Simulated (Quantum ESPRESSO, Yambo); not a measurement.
# A GW chain in Yambo: PbI2 (P-3m1), part 3 of 3

Aim: the G0W0 gap of PbI2 (P-3m1) on PBE, step by step.

Quantum ESPRESSO 7.5 and Yambo 5.3.0; PBE and many-body steps on it, plane waves. Known limits of the many-body steps: not at the basis limit; no spin-orbit coupling; coarse k mesh.

So far. Step 3 (Bands along the symmetry lines): The gap is 2.224 eV, as in the run before at this level. Step 4 (Empty states on the mesh, 3×3×2 mesh, 220 bands): On this mesh the gap is 2.224 eV.

### Step 6. Screening and self-energy, 3×3×2 mesh, 220 bands, screening to 129.3 eV

G0W0 replaces the xc potential by the self-energy, built once from these orbitals. Only a window of levels is corrected, while the sums run over the empty bands that the input names.

This step: G0W0 on PBE, plane waves, norm-conserving pseudopotentials.

File gw1.in:

```
HF_and_locXC
gw0
dyson
ppa
em1d
rim_cut
RandQpts= 1000000
RandGvec= 1 RL
EXXRLvcs= 76 Ry
VXCRLvcs= 304 Ry
Chimod= "HARTREE"
% BndsRnXp
 1 | 220 |
%
NGsBlkXp= 9.5 Ry
% LongDrXp
 1 | 1 | 1 |
%
% GbndRnge
 1 | 220 |
%
DysSolver= "n"
ExtendOut
PPAPntXp= 27.21138 eV
% QPkrange
 2 | 2 | 35 | 38 |
 1 | 1 | 35 | 38 |
%
```

Command:

```bash
OMP_NUM_THREADS=1 mpirun -n 4 yambo -F gw1.in -J gw1 -C gw1 > gw1.log
```

What it wrote:

```text
 Yambo, version 5.3.0

 [02] CORE Variables Setup
 =========================

  [... cell, symmetries and grids as in the set-up ...]

  [02.05] Energies & Occupations
  ==============================

  [X] === General ===
  [X] Electronic Temperature                        :  0.000000  0.000000 [eV K]
  [X] Bosonic    Temperature                        :  0.000000  0.000000 [eV K]
  [X] Finite Temperature mode                       : no
  [X] El. density                                   :  0.57432E+24 [cm-3]
  [X] Fermi Level                                   :  6.513593 [eV]

  [X] === Gaps and Widths ===
  [X] Conduction Band Min                           :  2.224238 [eV]
  [X] Valence Band Max                              :  0.000000 [eV]
  [X] Filled Bands                                  :   36
  [X] Empty Bands                                   :   37  220
  [X] Direct Gap                                    :  2.224238 [eV]
  [X] Direct Gap localized at k                     :  2
  [X] Indirect Gap                                  :  2.224238 [eV]
  [X] Indirect Gap between kpts                     :  2  2
  [X] Last valence band width                       :  0.712470 [eV]
  [X] 1st conduction band width                     :  2.091030 [eV]

 [03] Transferred momenta grid and indexing
 ==========================================

 IBZ Q-points                                      :   6
 BZ  Q-points                                      :  18

 K/Q-points units:
 rlu = crystal or reduced units; cc = cartesian coordinates; iku = interal k-units

 Q [1]          [rlu]:  0.000000  0.000000  0.000000
 Q [2]          [rlu]:  0.000000  0.000000 -0.500000
 Q [3]          [rlu]:  0.30842E-17  0.33333       0.0000
 Q [4]          [rlu]:  0.30842E-17  0.33333     -0.50000
 Q [5]          [rlu]:  0.333333  0.333333  0.000000
 Q [6]          [rlu]:  0.333333  0.333333 -0.500000

 [04] Coloumb potential Random Integration (RIM)
 ===============================================

  [04.01] RIM initialization
  ==========================

  * Diagonal components only detected *

  8 x (sBL volume)        :  0.130312 [a.u.]
  sBZ random points       :  1000000
  Points outside the sBZ  :   7994252
  RL volume               :  0.293202 [a.u.]
  Integrated volume       :  0.293413 [a.u.]

  [04.02] RIM integrals
  =====================

  Gamma point sphere radius             :  0.091963 [a.u.]
  Points outside the sphere             :   799529
  [Int_sBZ(q=0) 1/q^2]*(Vol_sBZ)^(-1/3) =:  7.706549
                                 should be <:  7.795600

  Summary of Coulomb integrals for non-metallic bands |Q|[au] RIM/Bare

  Q [1] 0.100000E-4 0.988577 * Q [2] 0.238277 1.019281
  Q [3] 0.280958 1.076476 * Q [4] 0.368393 1.046958
  Q [5] 0.486633 1.027045 * Q [6] 0.541837 1.021640

 [05] Dipoles
 ============

  [05.01] Setup: observables and procedures
  =========================================

  [WARNING] [x,Vnl] slows the Dipoles computation. To neglect it rename the ns.kb_pp file

 [06] Dynamic Dielectric Matrix (PPA)
 ====================================

 [WR./gw1//ndb.pp]---------------------------------------------------------------
  Brillouin Zone Q/K grids (IBZ/BZ)                :   6  18   6  18
  RL vectors                                       :  11295 [WF]
  Coulomb cutoff potential                         : none
  Electronic Temperature                           :  0.000000 [K]
  Bosonic    Temperature                           :  0.000000 [K]
  PPA    diel. fun.  energies                      : Perdew, Burke & Ernzerhof(X)+Perdew, Burke & Ernzerhof(C)
  wavefunctions                                    : Perdew, Burke & Ernzerhof(X)+Perdew, Burke & Ernzerhof(C)
  Global Gauge                                     : length
  X matrix size                                    :   451
  X band range                                     :    1  220
  X e/h energy range                               : -1.000000 -1.000000 [eV]
  X Time ordering                                  : R
  X Hxc Kernel                                     : HARTREE
  X Drude frequency                                :  0.000000  0.000000
  X poles                                          :  100.0000 [o/o]
  RL vectors in the sum                            :  11295
  [r,Vnl] included                                 : yes
  Field direction                                  :  0.577350E-5  0.577350E-5  0.577350E-5
  BZ energy Double Grid                            : no
  BZ energy DbGd points                            : 0
  BZ Q point size factor                           : -1.000000
  X Optical Averaged directions                    : none

 [07] Local Exchange-Correlation + Non-Local Fock
 ================================================

 [VXC] Plane waves :   75703
 [EXS] Plane waves :   9487

 QP @ state[ 1 ] K range:  1  2
 QP @ state[ 1 ] b range:   35   38

 [xc] Functional : Perdew, Burke & Ernzerhof(X)+Perdew, Burke & Ernzerhof(C)
 [xc] LIBXC used to calculate xc functional
  PP Number of Atomic Species                      :  2
  NLCC RL compoments                               :   75703
  PP Number of Atomic Species                      :  2
  NLCC RL compoments                               :   75703

 [xc] E_xc :  -59.59089 [Ha]
      E_xc :  -119.1818 [Ry]

  Local XC kind (lXC) : Perdew, Burke & Ernzerhof(X)+Perdew, Burke & Ernzerhof(C)
  Non-Local XC kind (nlXC) : Hartree-Fock

  Corrections @ K [1] :  [eV]
 <35|nlXC|35> = -16.16708 -0.43964E-17 <35|lXC|35> = -13.43631  0.56645E-15
 <36|nlXC|36> = -16.02942  0.14823E-16 <36|lXC|36> = -13.52799  0.37763E-15
 <37|nlXC|37> = -6.517326 -0.33591E-17 <37|lXC|37> = -10.16611  0.18882E-15
 <38|nlXC|38> = -7.361508  0.21165E-17 <38|lXC|38> = -11.22060  0.47204E-16

  Corrections @ K [2] :  [eV]
 <35|nlXC|35> = -16.25762 -0.83207E-17 <35|lXC|35> = -13.60972 -0.48311E-16
 <36|nlXC|36> = -15.75399  0.79596E-17 <36|lXC|36> = -13.92870 -0.94408E-16
 <37|nlXC|37> = -6.330308 -0.39907E-18 <37|lXC|37> = -9.980964 -0.23602E-16
 <38|nlXC|38> = -7.168851  0.94863E-17 <38|lXC|38> = -10.94681 -0.47204E-16

 [08] Dyson equation: Newton solver
 ==================================

  [08.01] G0W0 (W PPA)
  ====================

  [  GW  ] Bands range     :    1  220
  [GW/PPA] G damping       :  0.100000 [eV]

  QP @ state[ 1 ] K range:  1  2
  QP @ state[ 1 ] b range:   35   38

   Sc/G bands                                       :    1  220
   Sc/G damping                                     :  0.100000 ev
   Sc bands terminator                              : no
   Sx RL components                                 :   9487

   QP @ state[ 1 ] K range                          :  1  2
   QP @ state[ 1 ] b range                          :   35   38
   GF energies kind                                 : Perdew, Burke & Ernzerhof(X)+Perdew, Burke & Ernzerhof(C)
   GF WF`s kind                                     : Perdew, Burke & Ernzerhof(X)+Perdew, Burke & Ernzerhof(C)
   Xs energies kind                                 : Perdew, Burke & Ernzerhof(X)+Perdew, Burke & Ernzerhof(C)
   Xs WF`s kind                                     : Perdew, Burke & Ernzerhof(X)+Perdew, Burke & Ernzerhof(C)

 [11] Game Over & Game summary
```

Numbers from this step:

```yaml
g0w0_gap_on_the_points_computed: 3.052 eV
starting_gap_on_the_mesh: 2.224 eV
k_of_the_valence_top: 0, 0, -0.5
k_of_the_conduction_bottom: 0, 0, -0.5
least_direct_g0w0_gap_on_the_computed_points: 3.052 eV
z_at_the_valence_top: 0.8041
z_at_the_conduction_bottom: 0.8246
```

The gap on the mesh goes from 2.22 eV to 3.05 eV, a correction of +0.83 eV.

Limits: finite bands, cutoff and mesh; no spin-orbit coupling; coarse k mesh. v1 is the top filled band, c1 the lowest empty one. The levels before and after the correction (eV, zero at the valence-band top of each column):

|  | conduction bottom | valence top |
| --- | --- | --- |
| Kohn-Sham | 2.22 | 0.00 |
| G0W0 | 3.05 | 0.00 |

|  | level | energy (eV) |
| --- | --- | --- |
| Kohn-Sham | (0 0 -0.5) v2 | -0.757 |
| Kohn-Sham | (0 0 -0.5) v1 | 0.000 |
| Kohn-Sham | (0 0 -0.5) c1 | 2.224 |
| Kohn-Sham | (0 0 -0.5) c2 | 3.181 |
| G0W0 | (0 0 -0.5) v2 | -0.939 |
| G0W0 | (0 0 -0.5) v1 | 0.000 |
| G0W0 | (0 0 -0.5) c1 | 3.052 |
| G0W0 | (0 0 -0.5) c2 | 4.136 |

### Step 7. Where the time went

Times are wall times on the hardware named with each run, good to a factor of about two.

| step | time | memory (GiB) |
| --- | --- | --- |
| ground state | 35 s | 0.6 |
| bands along the symmetry lines | 24 s | 0.42 |
| empty states on the mesh | 50 s | 0.95 |

### Step 8. What came out

```
PBE gap              : 2.22 eV, direct
G0W0 gap on the mesh : 3.05 eV
GW settings          : 3×3×2 mesh, 220 bands, screening to 129.3 eV, Godby-Needs plasmon pole
known limits         : not at the basis limit; no spin-orbit coupling; coarse k mesh
```

G0W0 moves the gap on the mesh from 2.22 eV to 3.05 eV (+0.83 eV), with Z of 0.80 and 0.82 at the edges. Only 2 of the mesh's irreducible points were corrected, so a valley elsewhere could overtake. The dearest step here is «screening and self-energy». Bands and cutoff are finite, so the gap is not at the basis limit. The miss can reach some tenths of an eV and take either sign; the mesh is an error of its own. In the G0W0 run levels were corrected at 2 k points alone, so a gap called «on the mesh» is the least over those, and an edge elsewhere would be missed. The 3×3×2 mesh is coarse for this cell, which bears on the long-range parts of exchange and screening. Where an edge is built on 6p states of lead, bismuth or thallium, scalar-relativistic gaps usually stand too wide, by a few tenths to over one eV. The many-body steps are scalar-relativistic: spin-orbit coupling is not in them.

[Paths, hosts, dates, memory and timing lines, banners, echoed tables and standing remarks are left out of the program output.]

[Logs are printed without paths, hosts, clocks, repeated set-up lines and the standing remarks that a program may print on its own settings, such as how far it seeks lower states.]

[Runs of the session that timed out or met a known fault of the program may be left out.]

[Hosts, paths, dates, database ids (printed as entryN), source tags and the programs' standing remarks are cut or masked in the printed files.]
